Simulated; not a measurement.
# The AlAs/GaAs superlattice along [001]: levels across the interface, part 4 of 4

Wanted: how the levels line up in the AlAs/GaAs superlattice along [001].

DFT, LDA, plane-wave PAW, default files, scalar-relativistic.

So far. Step 3 (Layer-resolved bands, DOS and potential): The largest force component on a free atom is 0.002 eV/Å, so the atoms are at rest for these settings too.

## Step 5: An end member: GaAs

System of this step: GaAs. Symmetry: I-4m2, No. 119, tetragonal system. Conventional cell: a = 4.003 Å, b = 4.003 Å, c = 5.646 Å, α = 90.00°, β = 90.00°, γ = 90.00°. Nearest to Ga lie 4 As at 2.45 Å. As has 4 Ga at 2.45 Å nearest. Farther neighbours are not listed.

The pure end member fixes one end of the scale.

File input.yaml:

```yaml
crystal:
  lattice:
    - [4.0027900669, 0.0, 0.0]
    - [0.0, 4.0027900669, 0.0]
    - [0.0, 0.0, 5.64589]
  atoms:
    - { symbol: Ga, position: [0.0, 0.0, 0.0] }
    - { symbol: As, position: [0.5, 0.0, 0.25] }
    - { symbol: Ga, position: [0.5, 0.5, 0.5] }
    - { symbol: As, position: [0.0, 0.5, 0.75] }
kpoints:
  mp_grid: { grid: [8, 8, 6] }
scf:
  occupations: { method: fermi_dirac, width: 0.02 }
  n_extra_bands: 8
hamiltonian:
  xc: lda
  pseudopotentials: { kind: paw }
output:
  forces: true
  stress: true
  write_potential: true
  volumetric_format: []
  dos:
    projected: true
    de: 0.05
    e_range: [-30, 12]
    nscf_kmesh: { grid: [12, 12, 8] }
```

Command:

```
$ dft run input.yaml --threads 4 --pin off --max-ram 10240MiB --backend cpu --events-out ev --progress --plain --runs-dir out
```

Numbers of over 12 decimals in the logs are rounded to 6 here.

Output:

```text
[...]
Crystal: 4 atoms, lattice volume = 90.460 Å³
Basis set: ecut = 420 eV, 1787 PW (Γ)
Bands: 36, of which v1, the nominal top of the filled ones, is band 28 counted from 1 (27 counted from 0)
Symmetry: 16 space group operations
[...]
k-points: 60 of 384 (time reversal used)
[...]
SCF iter   1: F=—  HF=-16962.582693 eV  |F-HF|=—  |Δ(HF+E_count)|=         —  Δρ=5.18e-3  dr2=1.65e-2  ethr=1.77e-3  ⟨swp⟩=6.1  Hψ=7889  notcnv=0  defer=1
[...]
SCF iter   7: F=-16962.576006 eV  HF=-16962.576006 eV  |F-HF|=2.04e-10  |Δ(HF+E_count)|=   8.81e-8  Δρ=2.01e-6  dr2=2.92e-9  ethr=1.79e-10  ⟨swp⟩=10.8  Hψ=12948  notcnv=0
SCF 1 converged in 7 iterations: F = -16962.576006 eV  dr2 = 2.92e-9
[...]
SCF converged after 7 iterations
Free energy (F): -16962.576006 eV
[...]
Internal energy: -16962.576003 eV  (E = F + TS)
E sigma→0 (E₀):  -16962.576005 eV
Entropy (-TS):   -0.000003 eV (-0.001 meV/atom)
Fermi energy:    8.004451 eV
[...]
--- Stress (GPa, compression-positive) ---
       -1.997395       0.000000       0.000000
        0.000000      -1.997395      -0.000000
        0.000000      -0.000000      -1.892028
  P = ⅓ Tr σ = -1.9623 GPa (-19.623 kbar)
--- Band table (eV; the first three rows and the last of 60) ---
  k-point 0: bands = [... 24 lower, 5.1631, 7.8497, 7.8497, 7.8641, 8.1304, 9.1969, 9.3963, 11.5367, ... 4 higher]
  k-point 1: bands = [... 24 lower, 5.2782, 6.5055, 7.5152, 7.5152, 9.1491, 9.4586, 9.7342, 11.1620, ... 4 higher]
  k-point 2: bands = [... 24 lower, 5.6163, 5.6163, 6.8326, 6.8326, 9.3124, 10.2701, 10.3854, 10.8309, ... 4 higher]
  k-point 59: bands = [... 24 lower, 4.3051, 4.3051, 4.4944, 4.4944, 12.4032, 12.4032, 12.5066, 12.5066, ... 4 higher]
```

It took 15 s on 4 threads of Arm Neoverse V1, shared host; peak memory 0.53 GiB.

This step gave:

```
free energy                                    : -16962.5760 eV
Fermi energy                                   : 8.004 eV
pressure                                       : -1.962 GPa
gap on the k-mesh                              : 0.2663 eV
share of occupied states in no projected shell : 0.002 of the occupied states in the window
```

The DOS has structure finer than the step of the table below, so its rows give means over 1 eV, whole bins alone (the curve runs from -16.5 to 5.32 eV). Peaks (eV: height): total -14.9: 105; As 4p -6.5: 2.23, -3.7: 1.63, -2.4: 1.98, 2.3: 1.15; Ga 4p -3.7: 0.999, -2.4: 1.02, 2.3: 1.25, 4.4: 2.27; As 4s -15.0: 1.15, -10.4: 2.40, 2.3: 0.432; Ga 4s -11.0: 0.367, -6.6: 2.38, 2.3: 0.908.

The DOS by E, zero at the valence-band maximum; means over each step; values in states/eV/cell:

| E (eV) | total | As 4p | Ga 4p | As 4s | Ga 4s | Ga 3d |
| --- | --- | --- | --- | --- | --- | --- |
| -15 | 20.0 | 0.0639 | 0.0219 | 0.116 | 0.00544 | 19.8 |
| -14 | 0 | 0 | 0 | 0 | 0 | 0 |
| -13 | 0.0744 | 0.00123 | 0.00546 | 0.0413 | 0.0255 | 5.0e-4 |
| -12 | 0.858 | 0.0305 | 0.150 | 0.457 | 0.198 | 0.0182 |
| -11 | 2.35 | 0.0600 | 0.501 | 1.42 | 0.273 | 0.0804 |
| -10 | 0.721 | 0.00553 | 0.174 | 0.491 | 0.0206 | 0.0278 |
| -9 | 0 | 0 | 0 | 0 | 0 | 0 |
| -8 | 0 | 0 | 0 | 0 | 0 | 0 |
| -7 | 1.02 | 0.434 | 0.0517 | 0.0269 | 0.500 | 0.00201 |
| -6 | 1.85 | 0.781 | 0.161 | 0.139 | 0.748 | 0.00689 |
| -5 | 0.599 | 0.258 | 0.0528 | 0.0870 | 0.194 | 0.00415 |
| -4 | 1.15 | 0.625 | 0.346 | 0.0586 | 0.104 | 0.00555 |
| -3 | 2.54 | 1.50 | 0.845 | 0.0591 | 0.117 | 0.0105 |
| -2 | 2.90 | 1.87 | 0.884 | 0.0375 | 0.0736 | 0.0146 |
| -1 | 1.77 | 1.26 | 0.448 | 0.0109 | 0.0218 | 0.0123 |
| 0 | 0.183 | 0.146 | 0.0321 | 5.7e-4 | 0.00106 | 0.00170 |
| 1 | 0.178 | 0.0342 | 0.0499 | 0.0349 | 0.0518 | 3.3e-4 |
| 2 | 2.51 | 0.662 | 0.785 | 0.302 | 0.569 | 0.00520 |
| 3 | 2.04 | 0.592 | 0.646 | 0.198 | 0.382 | 0.00332 |
| 4 | 2.53 | 0.592 | 1.30 | 0.126 | 0.183 | 0.00344 |

From the valence-band maximum. The planar mean, electrostatic potential by z:

z (Å), planar mean, electrostatic potential (eV) and a bar from the least value:
```
     0.00      -2.31 #
     0.14      -2.30 #
     0.28      -2.24 ##
     0.42      -2.25 ##
     0.56      -2.37 
     0.71      -2.38 
     0.85      -2.04 #####
     0.99      -1.45 #############
     1.13      -0.83 #####################
     1.27      -0.35 ###########################
     1.55      -0.35 ###########################
     1.69      -0.83 #####################
     1.83      -1.45 #############
     1.98      -2.04 #####
     2.12      -2.38 
     2.26      -2.37 
     2.40      -2.25 ##
     2.54      -2.24 ##
     2.68      -2.30 #
     2.82      -2.31 #
     2.96      -2.30 #
     3.11      -2.24 ##
     3.25      -2.25 ##
     3.39      -2.37 
     3.53      -2.38 
     3.67      -2.04 #####
     3.81      -1.45 #############
     3.95      -0.83 #####################
     4.23      -0.16 ##############################
     4.38      -0.35 ###########################
     4.52      -0.83 #####################
     4.66      -1.45 #############
     4.80      -2.04 #####
     4.94      -2.38 
     5.08      -2.37 
     5.22      -2.25 ##
     5.36      -2.24 ##
     5.50      -2.30 #
```

Recipe: projected DOS times atomic cross section and asymmetry factor (unpolarised light, 60° from the beam), occupied states only, Fermi edge at 20 K, a Lorentzian width of 0.05 eV growing by 0.05 eV per eV of binding energy, and a resolution of 0.3 eV. Curves are cut 10 eV under the photon energy, above any shell that the free atom's threshold puts out of reach, or at the lower edge of the window: 11.2 eV at 21.2 eV, 16.5 eV at 40.8 eV, 16.5 eV at 150 eV, 16.5 eV at 1486.7 eV and 16.5 eV at 5950 eV. Matrix elements of the solid and inelastic losses aren't modelled, nor non-dipole terms, which matter above 3 keV.

Share of each shell in the spectrum's area (%), by photon energy:

| shell | 21.2 eV | 40.8 eV | 150 eV | 1486.7 eV | 5950 eV |
| --- | --- | --- | --- | --- | --- |
| Ga 4s | 0.2 | 1.9 | 0.5 | 3.7 | 15.7 |
| Ga 4p | 11.9 | 1.5 | 0.2 | 2.1 | 3.6 |
| Ga 3d | 0.0 | 85.3 | 97.3 | 76.8 | 28.9 |
| As 4s | 0.1 | 3.0 | 0.9 | 7.4 | 33.1 |
| As 4p | 87.8 | 8.3 | 1.0 | 10.0 | 18.7 |

Cross sections used, in Mb an electron:

| shell | 21.2 eV | 40.8 eV | 150 eV | 1486.7 eV | 5950 eV |
| --- | --- | --- | --- | --- | --- |
| Ga 4s | 0.0091 | 0.067 | 0.022 | 5.8e-4 | 3.3e-5 |
| Ga 4p | 0.35 | 0.035 | 0.0076 | 2.1e-4 | 5.0e-6 |
| Ga 3d | - | 0.40 | 0.57 | 0.0015 | 7.6e-6 |
| As 4s | 0.0061 | 0.082 | 0.034 | 9.1e-4 | 5.4e-5 |
| As 4p | 1.3 | 0.10 | 0.017 | 5.2e-4 | 1.3e-5 |

## Step 6: Outcome

**Reading.** No offset is given: the bulk runs kept a spacing along [001] that differs by 1.9 % from that of the relaxed layers, so they aren't the layers' strain state. A full set of core levels wasn't obtained in this session. At 21.2 eV the valence spectrum has its highest listed peaks within 10.8 eV at 1.6 eV (As 4p), 2.3 eV (As 4p), 3.5 eV (As 4p), 5.5 eV (As 4p) and 6.4 eV (As 4p). At 1486.7 eV the valence spectrum has its highest listed peaks within 13 eV at 1.7 eV (As 4p), 2.4 eV (As 4p), 5.5 eV (As 4p), 6.4 eV (mixed, Ga 4s leading) and 10.6 eV (As 4s), and the deeper Ga 3d line at 14.8 eV is higher still (without the spin–orbit splitting that a measurement shows). The shell named is the one with most of the intensity, cross sections included, not always the one with most states there. In the main run, from 1486.7 eV towards hard X-rays the As 4s share grows by 32 points, as its cross section falls more slowly with photon energy than those of the shells it gains on. Semilocal functionals put filled localised shells such as Ga 3d too near the top of the filled states.

[Logs are printed without paths, hosts, clocks, repeated set-up lines and the standing remarks that a program may print on its own settings, such as how far it seeks lower states.]

[Hosts, paths, dates, database ids (printed as entryN), source tags and the programs' standing remarks are cut or masked in the printed files.]

[Maps of the electrostatic potential energy from the program leave out the sawtooth potential of an applied field or a dipole correction, so their vacuum need not be flat; work functions include it.]
